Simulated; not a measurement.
# Boron (R-3m, 12 atoms a cell): a band-gap study from LDA to G0W0 at the band limit, part 3 of 3

Aim: a best estimate of the quasiparticle gap of Boron (R-3m, 12 atoms a cell), with each correction and its cost laid out.

Density functionals, hybrids, G0W0, plane waves, PAW. Known limits of the many-body steps: not at the basis limit.

So far. Step 9 (G0W0, 4×4×4 mesh, 564 empty bands, screening to 200 eV): Against the run with 4×4×4 mesh, 262 empty bands, screening to 120 eV, the gap moves by +0.06 eV. Step 10 (G0W0@HSE06, 4×4×4 mesh, 564 empty bands, screening to …): Against the run with 4×4×4 mesh, 564 empty bands, screening to 200 eV on LDA, the gap moves by +0.23 eV, while the start moved by +0.57 eV.

In doubt: masses and optical values from hybrid runs of this build are listed as unsure (steps 10, 13), which bears on the screening that GW takes from such a start.

## 11. G0W0@LDA, 4×4×4 mesh, 564 empty bands, screening to 200 eV, plasmon pole

A plasmon pole stands in for the full frequency dependence of the screening; this run shows what that costs in accuracy.

This step: G0W0 on LDA, plane waves, PAW.

The input, input.yaml:

```yaml
crystal:
  lattice:
    - [2.45895, 1.4196754444, 4.1935]
    - [-2.45895, 1.4196754444, 4.1935]
    - [0.0, -2.8393508888, 4.1935]
  atoms:
    - { symbol: B, position: [0.01019, 0.65361, 0.01019] }
    - { symbol: B, position: [0.01019, 0.01019, 0.65361] }
    - { symbol: B, position: [0.65361, 0.01019, 0.01019] }
    - { symbol: B, position: [0.98981, 0.34639, 0.98981] }
    - { symbol: B, position: [0.34639, 0.98981, 0.98981] }
    - { symbol: B, position: [0.98981, 0.98981, 0.34639] }
    - { symbol: B, position: [0.22118, 0.6306, 0.22118] }
    - { symbol: B, position: [0.22118, 0.22118, 0.6306] }
    - { symbol: B, position: [0.6306, 0.22118, 0.22118] }
    - { symbol: B, position: [0.77882, 0.3694, 0.77882] }
    - { symbol: B, position: [0.3694, 0.77882, 0.77882] }
    - { symbol: B, position: [0.77882, 0.77882, 0.3694] }
kpoints:
  mp_grid: { grid: [4, 4, 4] }
hamiltonian:
  xc: lda
scf:
  occupations: { method: fixed }
gw:
  n_empty_bands: 564
  ecut_chi: 200.0
  qp_bands: [v4, c4]
  qp_kpoints: band_edges
  screening: { model: godby_needs }
```

Started as:

```console
$ dft run input.yaml --threads 3 --pin off --max-ram 64512MiB --backend cuda --events-out ev --progress --plain --runs-dir out --devices 1 --max-vram 24GiB  # rebuilt from the run's record
```

Numbers of over 12 decimals in the logs are rounded to 6 here.

Output:

```text
GPUs: using 1 of 1 available (devices: 1).
[...]
GPU FFT provider: cuFFT
GPU libraries: cuBLAS 13.8.2, cuFFT 12.4.0, cuSOLVER 12.3.4
Crystal: 12 atoms, lattice volume = 87.835 Å³
Basis set: ecut = 420 eV, 1731 PW (Γ)
Bands: 30, of which v1, the nominal top of the filled ones, is band 18 counted from 1 (17 counted from 0)
Symmetry: 12 space group operations
[...]
k-points: 13 of 64
[...]
0    22     13.4095    -8.2713    -5.1434   -14.0327  0.7959    14.0294    14.0275  root
[...]
12    19     11.3281    -7.9198    -4.4341   -12.8423  0.8016    11.8176    11.8166  root
    12    20     11.4827    -8.5331    -4.4159   -13.4479  0.8014    11.9828    11.9816  root
    12    21     11.4827    -8.5331    -4.4159   -13.4479  0.8014    11.9828    11.9816  root
    12    22     13.5849    -7.3755    -5.9799   -13.9338  0.7809    14.1656    14.1633  root
[key lines of the parts left out:]
SCF converged after 6 iterations
Free energy (F): -1797.135496 eV
Fermi energy:    8.727306 eV
```

Wall time 45 s (1 × NVIDIA H100 80GB HBM3 (shared by 3 runs) with 3 threads of AMD EPYC 7R13 (Zen 3), shared host); peak memory 4.5 GiB.

This step gave:

- bands summed: 582
- plasmon-pole fit frequency: 23.77 eV
- RPA ε∞ on this mesh (eigenvalues): 7.469, 10.25, 10.25
- plane waves in the screening matrix: 549
- G0W0 gap on the mesh: 1.904 eV
- k of the valence top: -0.5, -0.5, -0.5
- k of the conduction bottom: 0, 0, 0
- starting gap on the mesh: 1.442 eV
- least direct G0W0 gap on the computed points: 2.281 eV

Against the run with 4×4×4 mesh, 564 empty bands, screening to 200 eV, the gap moves by −0.03 eV.

## 12. G0W0@LDA, 4×4×4 mesh, 836 empty bands, screening to 260 eV, hard PAW files

Other atomic data (hard PAW) test the pseudisation: the cutoff goes from 420 to 710 eV, with the same valence electrons. Bands and screening cutoff change too, so the step is no clean test of the files.

input.yaml, as its differences from that of step 11:

```diff
@@ -22,2 +22,3 @@
   xc: lda
+  pseudopotentials: { kind: paw, source: dft }
 scf:
@@ -25,6 +26,6 @@
 gw:
-  n_empty_bands: 564
-  ecut_chi: 200.0
+  n_empty_bands: 836
+  ecut_chi: 260.0
   qp_bands: [v4, c4]
   qp_kpoints: band_edges
-  screening: { model: godby_needs }
+  screening: { model: contour_deformation }
```

Output:

```text
GPUs: using 1 of 1 available (devices: 1).
[...]
GPU FFT provider: cuFFT
GPU libraries: cuBLAS 13.8.2, cuFFT 12.4.0, cuSOLVER 12.3.4
Crystal: 12 atoms, lattice volume = 87.835 Å³
Basis set: ecut = 710 eV, 3787 PW (Γ)
Bands: 30, of which v1, the nominal top of the filled ones, is band 18 counted from 1 (17 counted from 0)
Symmetry: 12 space group operations
[...]
k-points: 13 of 64
[...]
0    22     13.3941    -8.2640    -5.3151   -14.0206  0.7718    13.8360    13.8356  root
[...]
12    19     11.3127    -7.9179    -4.5422   -12.8373  0.7915    11.6912    11.6899  root
    12    20     11.4670    -8.5265    -4.5386   -13.4394  0.7898    11.8426    11.8413  root
    12    21     11.4670    -8.5265    -4.5386   -13.4394  0.7898    11.8426    11.8413  root
    12    22     13.5709    -7.3573    -6.1363   -13.9128  0.7499    13.9931    13.9900  root
[key lines of the parts left out:]
SCF converged after 8 iterations
Free energy (F): -1796.949921 eV
Fermi energy:    8.709612 eV
```

The job ended after 39 s (1 × NVIDIA H100 80GB HBM3 (shared by 3 runs) with 3 threads; peak memory 3.4 GiB).

This step gave:

| Quantity | Value |
| --- | --- |
| bands summed | 854 |
| RPA ε∞ on this mesh (eigenvalues) | 7.465, 10.25, 10.25 |
| plane waves in the screening matrix | 863 |
| G0W0 gap on the mesh | 1.954 eV |
| k of the valence top | -0.5, -0.5, -0.5 |
| k of the conduction bottom | 0, 0, 0 |
| starting gap on the mesh | 1.444 eV |
| least direct G0W0 gap on the computed points | 2.326 eV |

Against the run with 4×4×4 mesh, 564 empty bands, screening to 200 eV, the gap moves by +0.02 eV.

## 13. G0W0@PBE0, 4×4×4 mesh, 564 empty bands, screening to 200 eV

This step: G0W0 on PBE0, plane waves, PAW.

input.yaml, as its differences from that of step 12:

```diff
@@ -21,4 +21,3 @@
 hamiltonian:
-  xc: lda
-  pseudopotentials: { kind: paw, source: dft }
+  xc: pbe0
 scf:
@@ -26,4 +25,4 @@
 gw:
-  n_empty_bands: 836
-  ecut_chi: 260.0
+  n_empty_bands: 564
+  ecut_chi: 200.0
   qp_bands: [v4, c4]
```

Output:

```text
GPUs: using 1 of 1 available (devices: 1).
[...]
GPU FFT provider: cuFFT
GPU libraries: cuBLAS 13.8.2, cuFFT 12.4.0, cuSOLVER 12.3.4
Crystal: 12 atoms, lattice volume = 87.835 Å³
Basis set: ecut = 420 eV, 1731 PW (Γ)
Bands: 30, of which v1, the nominal top of the filled ones, is band 18 counted from 1 (17 counted from 0)
Symmetry: 12 space group operations
[...]
k-points: 13 of 64
[...]
0    21     14.5666    -7.1675    -5.3589   -12.1419  0.8005    14.1835    14.1821  root
     0    22     14.6348    -8.1837    -4.8252   -12.6795  0.8104    14.3064    14.3054  root
[...]
12    19     12.3280    -7.8247    -4.1746   -11.7094  0.8242    12.0386    12.0381  root
    12    20     12.4965    -8.4097    -4.1844   -12.3164  0.8233    12.2192    12.2188  root
    12    21     12.4965    -8.4097    -4.1844   -12.3164  0.8233    12.2192    12.2188  root
    12    22     14.9858    -7.2567    -5.5682   -12.3834  0.7934    14.5463    14.5442  root
[key lines of the parts left out:]
Free energy (F): -1872.863820 eV
Fermi energy:    8.321778 eV
```

The job ended after 87 s (1 × NVIDIA H100 80GB HBM3 (shared by 3 runs) with 3 threads; peak memory 2.2 GiB; 1.8 min of CPU time).

This step gave:

| Property | Result |
| --- | --- |
| bands summed | 582 |
| RPA ε∞ on this mesh (eigenvalues) | 5.770, 7.459, 7.459 |
| plane waves in the screening matrix | 549 |
| G0W0 gap on the mesh | 2.285 eV |
| k of the valence top | -0.5, -0.5, -0.5 |
| k of the conduction bottom | 0, 0, 0 |
| starting gap on the mesh | 2.676 eV |
| least direct G0W0 gap on the computed points | 2.671 eV |

Against the run with 4×4×4 mesh, 564 empty bands, screening to 200 eV on HSE06, the gap moves by +0.12 eV, while the start moved by +0.67 eV.

## 14. The ladder

Times are wall times on 1 × NVIDIA H100 80GB HBM3 (shared by 3 runs) with 3 threads of AMD EPYC 7R13 (Zen 3), shared host, good to a factor of about two. G0W0 rows are gaps on the mesh, lowered by the amount that the mesh misses the start's edges, a rough step that assumes the same correction there.

```
                                   level  gap (eV)  least direct gap (eV)   time
                                     LDA      1.44                   1.78    8 s
                                  r2SCAN      1.53                   1.95  7.2 s
                                   HSE06      2.01                   2.40   14 s
                                    PBE0      2.68                   3.08   17 s
               G0W0@LDA (92 empty bands)      1.72                      -    4 s
              G0W0@LDA (262 empty bands)      1.87                      -  6.3 s
              G0W0@LDA (564 empty bands)      1.93                      -   19 s
            G0W0@HSE06 (564 empty bands)      2.17                      -   58 s
G0W0@LDA (564 empty bands, plasmon pole)      1.90                      -   45 s
    G0W0@LDA (836 empty bands, hard PAW)      1.95                      -   39 s
             G0W0@PBE0 (564 empty bands)      2.28                      -   87 s
```

## 15. Adding up the best estimate

```
                                                                   term      eV  running total (eV)
                                             G0W0 on the mesh, top rung   1.932               1.932
to the limit, by a line in one over the bands through the two top rungs  +0.060               1.992
```

Changes that are not added in, each against a run with equal bands and cutoff:

```
                                 change     eV
                            start HSE06  +0.23
plasmon pole in place of full frequency  −0.03
                             start PBE0  +0.35
```

## 16. Results

```yaml
lda_gap: 1.44 eV, indirect
hse06: 2.01 eV
pbe0: 2.68 eV
g0w0_top_rung_on_the_mesh: 1.93 eV
best_estimate_g0w0_lda: 1.99 eV
gw_settings_of_the_top_rung: 4×4×4 mesh, 564 empty bands, screening to 200 eV
known_limits: one-shot GW, static lattice; one k mesh, untested
```

In words: The best estimate for G0W0@LDA is 1.99 eV, indirect by LDA, against 1.44 eV at the start. The pair of rungs below gives a limit −0.03 eV away. On hard PAW files with 854 bands the gap on the mesh is 1.95 eV, against a limit of 1.99 eV on default PAW files; that run is itself short of its own limit, so the pair doesn't isolate the files. Of the changes left open the largest, +0.35 eV, comes from starting at PBE0. Among the functionals HSE06 comes nearest: +0.02 eV from the estimate. That ranking leans on the start chosen for G0W0. The RPA ε∞ on the GW mesh averages 9.3 against 9.4 from perturbation theory, which takes a denser mesh of its own and holds the xc response as well. All runs took 5.3 min, 81 % of it in G0W0.

[Paths, hosts, dates, memory and timing lines, banners, echoed tables and standing remarks are left out of the program output.]

[Logs are printed without paths, hosts, clocks, repeated set-up lines and the standing remarks that a program may print on its own settings, such as how far it seeks lower states.]

[Runs of the session that timed out or met a known fault of the program may be left out.]

[Cells called generated may have been cut or substituted from an entry of the Crystallography Open Database or the Materials Project.]

[Hosts, paths, dates, database ids (printed as entryN), source tags and the programs' standing remarks are cut or masked in the printed files.]
